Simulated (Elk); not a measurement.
**Ca2NiN2: moments or none**

Aim: find out whether Ca2NiN2 carries moments when they start parallel, and what they gain.

Program: Elk 11.2.3 (patched build). Level of theory: LDA (Perdew-Wang); all-electron APW+lo, Dirac cores, scalar-relativistic bands. Results are calculated unless marked as measured.

## (1) Set-up

Symmetry: I4/mmm, No. 139, tetragonal system. The conventional cell has a = 3.572 Å, b = 3.572 Å, c = 12.195 Å, α = 90.00°, β = 90.00°, γ = 90.00°. Nearest to Ca lie 5 N at 2.48 to 2.53 Å. Nearest to Ni lie 2 N at 1.75 Å. N has 1 Ni at 1.75 Å and 5 Ca at 2.48 to 2.53 Å nearest. Farther neighbours and most contacts between anions are not listed.

The settings of this session are not all sound (see the inputs), so it shows what such settings give, not the properties of the crystal.

## (2) Start 1: ferro +

The parallel start comes first: it fits the smallest cell, keeps the most symmetry and shows whether parallel moments form.

The last three numbers of an atom's line are a seed field in its sphere. It points against the wanted moment and shrinks by the factor reducebf each loop.

File elk.in:

```
tasks
  0

xctype
  3

rgkmax
  7.0

nempty
  5

swidth
  0.005

reducebf
  0.6

epsengy
  1e-05

maxscl
  100

lmaxi
  3

spinpol
  .true.

sppath
  './'

avec
  -3.37510755037 3.37510755037 11.52216095927
  3.37510755037 -3.37510755037 11.52216095927
  3.37510755037 3.37510755037 -11.52216095927

atoms
  3
  'Ca.in'
  2
  0.3468100000 0.3468100000 0.0000000000   0.000000 0.000000 0.000000
  0.6531900000 0.6531900000 0.0000000000   0.000000 0.000000 0.000000
  'Ni.in'
  1
  0.0000000000 0.0000000000 0.0000000000   0.000000 0.000000 -0.200000
  'N.in'
  2
  0.1433100000 0.1433100000 0.0000000000   0.000000 0.000000 0.000000
  0.8566900000 0.8566900000 0.0000000000   0.000000 0.000000 0.000000

ngridk
  8 8 8
```

Run with:

```console
$ OMP_NUM_THREADS=2 elk
```

Numbers of over 12 decimals in the logs are rounded to 6 here.

What it wrote:

```text
Warning(init1): few empty states an atom for a second variation :    5.000000000
 they are its basis, with spin, DFT+U, afieldc (12 by default), in Hartree-Fock and RDMFT; 30 and more for pressures
Warning(linengy): could not find 1 linearisation energies in s.c. loop 1
Warning(linengy): could not find 1 linearisation energies in s.c. loop 2
Warning(linengy): could not find 1 linearisation energies in s.c. loop 3
Warning(linengy): could not find 1 linearisation energies in s.c. loop 4
Warning(linengy): could not find 1 linearisation energies in s.c. loop 5
Warning(linengy): could not find 1 linearisation energies in s.c. loop 6
Warning(linengy): could not find 1 linearisation energies in s.c. loop 7
Warning(linengy): could not find 1 linearisation energies in s.c. loop 8
Warning(linengy): could not find 1 linearisation energies in s.c. loop 9
Warning(linengy): could not find 1 linearisation energies in s.c. loop 10
Warning(linengy): could not find 1 linearisation energies in s.c. loop 11
Warning(linengy): could not find 1 linearisation energies in s.c. loop 12
Warning(linengy): could not find 1 linearisation energies in s.c. loop 13
Warning(linengy): could not find 1 linearisation energies in s.c. loop 14
Warning(linengy): could not find 1 linearisation energies in s.c. loop 15
Warning(linengy): could not find 1 linearisation energies in s.c. loop 16
Warning(linengy): could not find 1 linearisation energies in s.c. loop 17
Warning(linengy): could not find 1 linearisation energies in s.c. loop 18
Warning(linengy): could not find 1 linearisation energies in s.c. loop 19
Warning(linengy): could not find 1 linearisation energies in s.c. loop 20
Warning(linengy): could not find 1 linearisation energies in s.c. loop 21
Warning(linengy): could not find 1 linearisation energies in s.c. loop 22
Warning(linengy): could not find 1 linearisation energies in s.c. loop 23
Warning(linengy): could not find 1 linearisation energies in s.c. loop 24
Warning(linengy): could not find 1 linearisation energies in s.c. loop 25
Warning(linengy): could not find 1 linearisation energies in s.c. loop 26
Warning(linengy): could not find 1 linearisation energies in s.c. loop 27
Warning(linengy): could not find 1 linearisation energies in s.c. loop 28
Warning(linengy): could not find 1 linearisation energies in s.c. loop 29
Warning(linengy): could not find 1 linearisation energies in s.c. loop 30
Warning(gndstate): core states of species 2 leak from the muffin-tin :   0.4928000276E-02

--- INFO.OUT ---
┌─────────────────────────┐
│ Elk code version 11.2.3 │
└─────────────────────────┘

All units are atomic (Hartree, Bohr, etc.)

┌─────────────────────────────────────────────────┐
│ Ground-state run starting from atomic densities │
└─────────────────────────────────────────────────┘

Lattice vectors :
  -3.375107550       3.375107550       11.52216096
   3.375107550      -3.375107550       11.52216096
   3.375107550       3.375107550      -11.52216096

Reciprocal lattice vectors :
  0.1143013721E-16  0.9308126057      0.2726565498
  0.9308126057      0.1143013721E-16  0.2726565498
  0.9308126057      0.9308126057     -0.3780129718E-17

Unit cell volume      :    525.0119180
Brillouin zone volume :   0.4724658716

Muffin-tin inner radius fraction :   0.1000000000E-01

Nuclei treated as point charges

Species : 1 (Ca)
 parameters loaded from : Ca.in
 name : calcium
 nuclear charge    :   -20.00000000
 electronic charge :    20.00000000
 atomic mass :    73057.72475
 muffin-tin radius :    2.400000000
 number of radial points in muffin-tin :    497
 inner part over the whole radius :   0.9816249601E-02
 number on inner part of muffin-tin    :    349
 approximate nuclear radius :   0.6614485811E-04
 number of mesh points to nuclear radius :    161
 atomic positions (lattice), magnetic fields (Cartesian) :
  1 :   0.34681000  0.34681000  0.00000000    0.00000000  0.00000000  0.00000000
  2 :  -0.34681000 -0.34681000  0.00000000    0.00000000  0.00000000  0.00000000

Species : 2 (Ni)
 parameters loaded from : Ni.in
 name : nickel
 nuclear charge    :   -28.00000000
 electronic charge :    28.00000000
 atomic mass :    106991.5231
 muffin-tin radius :    1.858561014
 number of radial points in muffin-tin :    497
 inner part over the whole radius :   0.9767508713E-02
 number on inner part of muffin-tin    :    348
 approximate nuclear radius :   0.7325707712E-04
 number of mesh points to nuclear radius :    171
 atomic positions (lattice), magnetic fields (Cartesian) :
  1 :   0.00000000  0.00000000  0.00000000    0.00000000  0.00000000 -0.20000000

Species : 3 (N)
 parameters loaded from : N.in
 name : nitrogen
 nuclear charge    :   -7.000000000
 electronic charge :    7.000000000
 atomic mass :    25532.65216
 muffin-tin radius :    1.393920760
 number of radial points in muffin-tin :    297
 inner part over the whole radius :   0.9750584875E-02
 number on inner part of muffin-tin    :    202
 approximate nuclear radius :   0.4939692610E-04
 number of mesh points to nuclear radius :     87
 atomic positions (lattice), magnetic fields (Cartesian) :
  1 :   0.14331000  0.14331000  0.00000000    0.00000000  0.00000000  0.00000000
  2 :  -0.14331000 -0.14331000  0.00000000    0.00000000  0.00000000  0.00000000

Total number of atoms per unit cell :    5
Total muffin-tin volume :    165.3933371
 ratio of muffin-tin to unit cell volume :   0.3150277764

Spin treatment :
 spin-polarised
 global magnetic field (Cartesian) :    0.000000000       0.000000000       0.000000000
 collinear magnetisation in z-direction

Number of Bravais lattice symmetries :   16
Number of crystal symmetries         :   16
Crystal has inversion symmetry
Real symmetric eigensolver will be used

k-point grid :      8     8     8
k-point offset :    0.000000000       0.000000000       0.000000000
k-point set is reduced with full crystal symmetry group
Total number of k-points :       59

Muffin-tin radius times maximum |G+k| :    7.000000000
 using average radius
Maximum |G+k| for APW functions       :    3.705114182
Maximum (1/2)|G+k|²                   :    6.863935551
Maximum |G| for potential and density :    12.00000000
Constant for pseudocharge density :    7
 order of it for each species :   14  14  14
 order of it for pair densities of each species (exact exchange by exxq0 0: 14) :   14   9   4
Radial integration step length :    1

G-vector grid sizes :     48    48    48
Number of G-vectors :    15265

Maximum angular momentum used for
 APW functions            :    8
 outer part of muffin-tin :    6
 inner part of muffin-tin :    3

Total nuclear charge    :   -82.00000000
Total core charge       :    36.00000000
[...]
species : 3 (N)
   atom 1                    :   0.6229282118E-01
   atom 2                    :   0.6229282118E-01
 total in muffin-tins        :    1.942886136
 total moment                :    1.999964298

┌─────────────────┐
│ Loop number : 2 │
└─────────────────┘

Energies :
 Fermi                       :     0.117274
 sum of occupied eigenvalues :     -1724.4566839249
 electron kinetic            :      3013.3864752125
 core electron kinetic       :      2746.2958249026
 Coulomb                     :     -5856.0725923744
 Coulomb potential           :     -4550.7177715750
 nuclear-nuclear             :     -453.18080449002
 electron-nuclear            :     -6266.0734747734
 Hartree                     :      863.18168688903
 Madelung                    :     -3580.7137065869
 xc potential                :     -187.01699284728
 xc effective B-field        :    -0.72906434901955E-01
 external B-field            :      0.000000
 exchange                    :     -136.60302589927
 correlation                 :     -6.626038
 electron entropic           :    -0.89908779512884E-02
 total energy                :     -2985.9241723072
 (external B-field energy excluded from total)

Density of states at Fermi energy :    115.2499931
 (states/Hartree/unit cell)

Estimated indirect band gap :   0.1967904270E-03
 from k-point 28 to k-point 10
Estimated direct band gap   :   0.1743573517E-02
 at k-point 36

Charges :
 core                        :    36.00000000
 valence                     :    46.00000000
 interstitial                :    8.650490524
 muffin-tins (core leakage)
  species : 1 (Ca)
   atom 1                    :    18.16721155     ( -0.3473693074E-05)
   atom 2                    :    18.16721155     ( -0.3473693074E-05)
  species : 2 (Ni)
   atom 1                    :    25.36189928     (  0.5061275911E-02)
  species : 3 (N)
   atom 1                    :    5.826593549     (  0.9891400181E-05)
   atom 2                    :    5.826593549     (  0.9891400181E-05)
 total in muffin-tins        :    73.34950948
 total calculated charge     :    81.99484274
 total charge                :    82.00000000
 error                       :   0.5157255276E-02

Moments :
 interstitial                :   0.6927494883E-01
 muffin-tins
  species : 1 (Ca)
   atom 1                    :  -0.3478554251E-02
   atom 2                    :  -0.3478554251E-02
  species : 2 (Ni)
   atom 1                    :    1.800119743
  species : 3 (N)
   atom 1                    :   0.6875951016E-01
   atom 2                    :   0.6875951016E-01
 total in muffin-tins        :    1.930681655
 total moment                :    1.999956604

RMS change in Kohn-Sham potential (target) :   0.3259135939     (  0.1000000000E-05)
Absolute change in total energy (target)   :   0.3054076842     (  0.1000000000E-04)

[... loops 3 to 28 left out ...]

┌──────────────────┐
│ Loop number : 29 │
└──────────────────┘

Energies :
 Fermi                       :     0.194908
 sum of occupied eigenvalues :     -1716.9221259787
 electron kinetic            :      3017.1631808535
 core electron kinetic       :      2746.8439536539
 Coulomb                     :     -5858.8909678780
 Coulomb potential           :     -4544.8317203296
 nuclear-nuclear             :     -453.18080449002
 electron-nuclear            :     -6277.5592523145
 Hartree                     :      871.84908892658
 Madelung                    :     -3586.4751077132
 xc potential                :     -189.24985432376
 xc effective B-field        :    -0.37324850778748E-02
 external B-field            :      0.000000
 exchange                    :     -136.45961220550
 correlation                 :     -6.616604
 electron entropic           :    -0.82176020096854E-02
 total energy                :     -2984.8122204807
 (external B-field energy excluded from total)

Density of states at Fermi energy :    104.1776672
 (states/Hartree/unit cell)

Estimated indirect band gap :   0.2313841703E-03
 from k-point 14 to k-point 48
Estimated direct band gap   :   0.7302797436E-03
 at k-point 13

Charges :
 core                        :    36.00000000
 valence                     :    46.00000000
 interstitial                :    9.180379347
 muffin-tins (core leakage)
  species : 1 (Ca)
   atom 1                    :    18.26287896     ( -0.3473821291E-05)
   atom 2                    :    18.26287896     ( -0.3473821291E-05)
  species : 2 (Ni)
   atom 1                    :    25.99592815     (  0.4928000017E-02)
  species : 3 (N)
   atom 1                    :    5.148967287     (  0.9840350328E-05)
   atom 2                    :    5.148967287     (  0.9840350328E-05)
 total in muffin-tins        :    72.81962065
 total calculated charge     :    81.99499745
 total charge                :    82.00000000
 error                       :   0.5002547489E-02

Moments :
 interstitial                :   0.1085562596
 muffin-tins
  species : 1 (Ca)
   atom 1                    :   0.1089861418E-01
   atom 2                    :   0.1089861418E-01
  species : 2 (Ni)
   atom 1                    :   0.3264040616
  species : 3 (N)
   atom 1                    :   0.6427589099E-01
   atom 2                    :   0.6427589099E-01
 total in muffin-tins        :   0.4767530720
 total moment                :   0.5853093316

RMS change in Kohn-Sham potential (target) :   0.5838546761E-07 (  0.1000000000E-05)
Absolute change in total energy (target)   :   0.7257351172E-05 (  0.1000000000E-04)

Convergence targets achieved

┌──────────────────┐
│ Loop number : 30 │
└──────────────────┘

Energies :
 Fermi                       :     0.194908
 sum of occupied eigenvalues :     -1716.9221227570
 electron kinetic            :      3017.1631778053
 core electron kinetic       :      2746.8439526176
 Coulomb                     :     -5858.8909670632
 Coulomb potential           :     -4544.8317178598
 nuclear-nuclear             :     -453.18080449002
 electron-nuclear            :     -6277.5592531647
 Hartree                     :      871.84909059149
 Madelung                    :     -3586.4751081333
 xc potential                :     -189.24985155696
 xc effective B-field        :    -0.37317106932840E-02
 external B-field            :      0.000000
 exchange                    :     -136.45961165272
 correlation                 :     -6.616604
 electron entropic           :    -0.82176928049994E-02
 total energy                :     -2984.8122223119
 (external B-field energy excluded from total)

Density of states at Fermi energy :    104.1788516
 (states/Hartree/unit cell)

Estimated indirect band gap :   0.2314198471E-03
 from k-point 14 to k-point 48
Estimated direct band gap   :   0.7314390371E-03
 at k-point 13

Charges :
 core                        :    36.00000000
 valence                     :    46.00000000
 interstitial                :    9.180379315
 muffin-tins (core leakage)
  species : 1 (Ca)
   atom 1                    :    18.26287898     ( -0.3473821545E-05)
   atom 2                    :    18.26287898     ( -0.3473821545E-05)
  species : 2 (Ni)
   atom 1                    :    25.99592848     (  0.4928000276E-02)
  species : 3 (N)
   atom 1                    :    5.148967125     (  0.9840350412E-05)
   atom 2                    :    5.148967125     (  0.9840350412E-05)
 total in muffin-tins        :    72.81962069
 total calculated charge     :    81.99499745
 total charge                :    82.00000000
 error                       :   0.5002547086E-02

Moments :
 interstitial                :   0.1085453427
 muffin-tins
  species : 1 (Ca)
   atom 1                    :   0.1089757971E-01
   atom 2                    :   0.1089757971E-01
  species : 2 (Ni)
   atom 1                    :   0.3263702782
  species : 3 (N)
   atom 1                    :   0.6426902636E-01
   atom 2                    :   0.6426902636E-01
 total in muffin-tins        :   0.4767034903
 total moment                :   0.5852488330

┌──────────────────────────────┐
│ Self-consistent loop stopped │
└──────────────────────────────┘

Warning : core states of species 2 leak from the muffin-tin :   0.4928000276E-02

Wrote STATE.OUT
```

Wall time 4.6 min (2 threads of AMD EPYC 7R13 (Zen 3), shared host); peak memory 0.19 GiB; 8.9 min of CPU time.

Spin moment in the muffin-tin sphere by atom:

```tsv
atom	spin moment in the muffin-tin sphere (μB)
Ca1	0.011
Ca2	0.011
Ni3	0.326
N4	0.064
N5	0.064
```

Numbers from this step:

| Property | Result |
| --- | --- |
| density of states at the Fermi level | 3.829 states/eV/cell |
| moment between the spheres | 0.1085 μB |
| magnetization | 0.5852 μB |
| final state | ferromagnetic |

After 30 cycles the largest moment stands at 0.326 μB.

(Part 1 of 3 ends here.)

[Logs and program files are shortened in this print: banners, set-up blocks, solver, clock and traceback lines can be left out without a mark of their own.]

[Logs are printed without paths, hosts, clocks, repeated set-up lines and the standing remarks that a program may print on its own settings, such as how far it seeks lower states.]

[Hosts, paths, dates, database ids (printed as entryN), source tags and the programs' standing remarks are cut or masked in the printed files.]

[Where a cell is said to come from a database of computed structures, the database is the Materials Project.]
